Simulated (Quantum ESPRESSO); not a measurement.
# Collinear magnetic orders of HoIr with Quantum ESPRESSO, part 3 of 3

A self-consistent run ends on one state, which hangs on the start. Several orders of HoIr are started in Quantum ESPRESSO and their energies compared.

Quantum ESPRESSO 7.5; PBE with U = 6 eV on Ho f (atomic projectors); plane waves with SSSP 1.3 efficiency PBE potentials, no spin-orbit coupling.

So far, absolute magnetization (μB): step 2 (run 1, typed as ferro +) 4.15.

## 5. Run 4, typed as antiferro q=(0,1/2,1/2) +−

The cell is doubled to 4 atoms to hold this order.

Input file pw.in:

```
&CONTROL
  calculation = 'scf'
  prefix = 'pwscf'
  outdir = './tmp'
  pseudo_dir = './pseudo'
  disk_io = 'nowf'
  tprnfor = .true.
  tstress = .true.
/
&SYSTEM
  ibrav = 0
  celldm(1) = 8
  nat = 4
  ntyp = 3
  ecutwfc = 50
  ecutrho = 400
  nbnd = 46
  occupations = 'smearing'
  smearing = 'fd'
  degauss = 0.00999582
  nspin = 2
  starting_magnetization(1) = 0.1905
  starting_magnetization(2) = -0.1905
  starting_magnetization(3) = 0
/
&ELECTRONS
  conv_thr = 8d-09
  electron_maxstep = 150
  mixing_beta = 0.3
/
ATOMIC_SPECIES
Ho1   164.9303 Ho.paw.z_21.atompaw.wentzcovitch.v1.2.upf
Ho2   164.9303 Ho.paw.z_21.atompaw.wentzcovitch.v1.2.upf
Ir    192.2170 Ir_pbe_v1.2.uspp.F.UPF
CELL_PARAMETERS alat
   0.7991179349511    0.0000000000000    0.0000000000000
   0.0000000000000    1.5982358699022    0.0000000000000
   0.0000000000000    0.7991179349511    0.7991179349511
ATOMIC_POSITIONS crystal
Ho1     0.0000000000    0.0000000000    0.0000000000
Ho2     0.0000000000    0.5000000000    0.0000000000
Ir      0.5000000000    0.0000000000    0.5000000000
Ir      0.5000000000    0.5000000000    0.5000000000
K_POINTS automatic
8 4 8 0 0 0
HUBBARD {atomic}
U Ho1-4f 6.0000
U Ho2-4f 6.0000
```

Run with:

```
> OMP_NUM_THREADS=1 mpirun -n 2 pw.x -nk 2 -in pw.in > pw.out
```

Log:

```text
     [... lines left out ...]
Program PWSCF v.7.5 starts
     [... lines left out ...]
     number of atoms/cell      =            4
     [... lines left out ...]
     number of electrons       =        72.00
     number of Kohn-Sham states=           46
     kinetic-energy cutoff     =      50.0000  Ry
     charge density cutoff     =     400.0000  Ry
     scf convergence threshold =      8.0E-09
     [... lines left out ...]
     16 Sym. Ops., with inversion, found
     [... lines left out ...]
     number of k points=    45  Fermi-Dirac smearing, width (Ry)=  0.0100
     [... lines left out ...]
     iteration # 34     ecut=    50.00 Ry     beta= 0.30
     [... lines left out ...]
     Magnetic moment per site  (integrated on atomic sphere of radius R)
     atom   1 (R=0.285)  charge= 18.7301  magn=  4.0166
     atom   2 (R=0.285)  charge= 18.7231  magn= -4.0313
     atom   3 (R=0.285)  charge= 13.4941  magn=  0.0116
     atom   4 (R=0.285)  charge= 13.4938  magn=  0.0116
     [... lines left out ...]
     Tr[ns(  1)] (up, down, total) =   7.01426  3.05760 10.07185
     [... lines left out ...]
     Tr[ns(  2)] (up, down, total) =   3.03632  7.01433 10.05066
     [... lines left out ...]
     the Fermi energy is    19.3338 ev
!    total energy              =   -2022.87834433 Ry
     estimated scf accuracy    <          2.5E-09 Ry
     smearing contrib. (-TS)   =      -0.01166004 Ry
     [... lines left out ...]
     total magnetization       =     0.00 Bohr mag/cell
     absolute magnetization    =     8.18 Bohr mag/cell
     convergence has been achieved in  34 iterations
     [... lines left out ...]
     Total force =     0.000000     Total SCF correction =     0.000000
     [... lines left out ...]
          total   stress  (Ry/bohr**3)                   (kbar)     P=       63.28
     [... lines left out ...]
```

The job ended after 7.6 min (2 MPI ranks of Intel Xeon Platinum 8488C (Sapphire Rapids), shared host; peak memory 1.1 GiB).

This step gave:

```yaml
smearing_term_ts: 0.1586 eV
pressure: 6.328 GPa
magnetization: 0.005 μB
absolute_magnetization: 8.18 μB
final_state: antiferromagnetic
largest_moment: 4.031 μB
```

## 6. Run 5 (no spin polarisation)

Input file pw.in:

```
&CONTROL
  calculation = 'scf'
  prefix = 'pwscf'
  outdir = './tmp'
  pseudo_dir = './pseudo'
  disk_io = 'nowf'
  tprnfor = .true.
  tstress = .true.
/
&SYSTEM
  ibrav = 0
  celldm(1) = 8
  nat = 2
  ntyp = 2
  ecutwfc = 50
  ecutrho = 400
  nbnd = 25
  occupations = 'smearing'
  smearing = 'fd'
  degauss = 0.00999582
/
&ELECTRONS
  conv_thr = 4d-09
  electron_maxstep = 150
  mixing_beta = 0.3
/
ATOMIC_SPECIES
Ho    164.9303 Ho.paw.z_21.atompaw.wentzcovitch.v1.2.upf
Ir    192.2170 Ir_pbe_v1.2.uspp.F.UPF
CELL_PARAMETERS alat
   0.7991179349511    0.0000000000000    0.0000000000000
   0.0000000000000    0.7991179349511    0.0000000000000
   0.0000000000000    0.0000000000000    0.7991179349511
ATOMIC_POSITIONS crystal
Ho      0.0000000000    0.0000000000    0.0000000000
Ir      0.5000000000    0.5000000000    0.5000000000
K_POINTS automatic
8 8 8 0 0 0
HUBBARD {atomic}
U Ho-4f 6.0000
```

Log:

```text
     [... lines left out ...]
Program PWSCF v.7.5 starts
     [... lines left out ...]
     number of atoms/cell      =            2
     [... lines left out ...]
     number of electrons       =        36.00
     number of Kohn-Sham states=           25
     kinetic-energy cutoff     =      50.0000  Ry
     charge density cutoff     =     400.0000  Ry
     scf convergence threshold =      4.0E-09
     [... lines left out ...]
     48 Sym. Ops., with inversion, found
     [... lines left out ...]
     number of k points=    35  Fermi-Dirac smearing, width (Ry)=  0.0100
     [... lines left out ...]
     iteration # 39     ecut=    50.00 Ry     beta= 0.30
     [... lines left out ...]
     Tr[ns(  1)] =  10.62649
     [... lines left out ...]
     the Fermi energy is    18.7758 ev
!    total energy              =   -1010.83711218 Ry
     estimated scf accuracy    <          4.4E-10 Ry
     smearing contrib. (-TS)   =      -0.05115807 Ry
     [... lines left out ...]
     convergence has been achieved in  39 iterations
     [... lines left out ...]
     Total force =     0.000000     Total SCF correction =     0.000000
     [... lines left out ...]
          total   stress  (Ry/bohr**3)                   (kbar)     P=       39.71
     [... lines left out ...]
```

The job ended after 69 s (2 MPI ranks; peak memory 0.49 GiB; 2.3 min of CPU time).

Read from the output:

```
smearing term TS : 0.6960 eV
pressure         : 3.971 GPa
final state      : non-magnetic (no spin polarisation)
```

## 7. Ranking

An order is kept where moments of 0.15 μB or more survive with the typed signs; meshes match where a doubled cell samples the same k points as the first cell.

Ferrimagnetic means that a moment over 0.15 μB on a transition or rare-earth metal, induced ones included, opposes the net moment. Orders:

```
                       start        final state  typed order kept  energy over the lowest (meV a seeded atom)  largest site moment (μB)  net moment (μB a cell of the first run)  mesh matched  CPU time (s)
                     ferro +      ferromagnetic               yes                                       330.2                     4.021                                    4.004           yes         237.5
antiferro q=(1/2,1/2,1/2) +-  antiferromagnetic               yes                                        1851                     4.028                                  0.03005           yes         827.3
    antiferro q=(0,0,1/2) +-      ferrimagnetic               yes                                       609.3                     4.022                                   0.3097           yes          1349
  antiferro q=(0,1/2,1/2) +-  antiferromagnetic               yes                                           0                     4.031                                 0.002251           yes         914.6
        no spin polarisation       non-magnetic                 -                                        8191                         0                                        0           yes           137
```

## 8. Fillings of the first corrected shells

```
                       start  type  spin                         occupation numbers
                     ferro +    Ho    up  1.002 1.002 1.002 1.002 1.002 1.002 1.002
                     ferro +    Ho  down  0.010 0.010 0.010 0.028 1.000 1.000 1.000
antiferro q=(1/2,1/2,1/2) +-   Ho1    up  1.002 1.002 1.002 1.002 1.002 1.002 1.002
antiferro q=(1/2,1/2,1/2) +-   Ho1  down  0.006 0.006 0.006 0.012 1.001 1.001 1.001
antiferro q=(1/2,1/2,1/2) +-   Ho2    up  0.335 0.335 0.335 0.392 0.392 0.392 0.998
antiferro q=(1/2,1/2,1/2) +-   Ho2  down  1.001 1.002 1.002 1.002 1.002 1.002 1.002
    antiferro q=(0,0,1/2) +-   Ho1    up  1.002 1.002 1.002 1.002 1.002 1.002 1.002
    antiferro q=(0,0,1/2) +-   Ho1  down  0.010 0.010 0.010 0.028 1.000 1.000 1.000
    antiferro q=(0,0,1/2) +-   Ho2    up  0.005 0.005 0.005 0.855 0.859 0.859 0.988
    antiferro q=(0,0,1/2) +-   Ho2  down  0.997 0.998 0.998 0.998 1.001 1.001 1.001
  antiferro q=(0,1/2,1/2) +-   Ho1    up  1.002 1.002 1.002 1.002 1.002 1.002 1.002
  antiferro q=(0,1/2,1/2) +-   Ho1  down  0.010 0.010 0.010 0.028 1.000 1.000 1.000
  antiferro q=(0,1/2,1/2) +-   Ho2    up  0.006 0.009 0.010 0.010 1.000 1.001 1.001
  antiferro q=(0,1/2,1/2) +-   Ho2  down  1.002 1.002 1.002 1.002 1.002 1.002 1.002
```

## 9. What came out

* moments, largest by run: 4.02, 4.03, 4.02, 4.03, 0 μB
* spread of the energies of the runs with moments: 1851 meV a seeded atom

What this shows: Under a U these runs seem to end in unlike orbital states: the fillings of their corrected shells differ, or their energies lie too far apart for exchange alone. The differences are then no exchange energies, and the ranking says little of the magnetic order. Seeding all runs from one set of occupation matrices is the usual remedy. Open 4f shells have many stationary orbital fillings, so the state need not be the lowest, and spin-only moments miss the orbital part. Energies are free energies at an electronic temperature of 1580 K, which lowers moments and differences where the moments are itinerant.

[Logs and program files are shortened in this print: banners, set-up blocks, solver, clock and traceback lines can be left out without a mark of their own.]

[Logs are printed without paths, hosts, clocks, repeated set-up lines and the standing remarks that a program may print on its own settings, such as how far it seeks lower states.]

[Hosts, paths, dates, database ids (printed as entryN), source tags and the programs' standing remarks are cut or masked in the printed files.]

[Where a cell is said to come from a database of computed structures, the database is the Materials Project.]
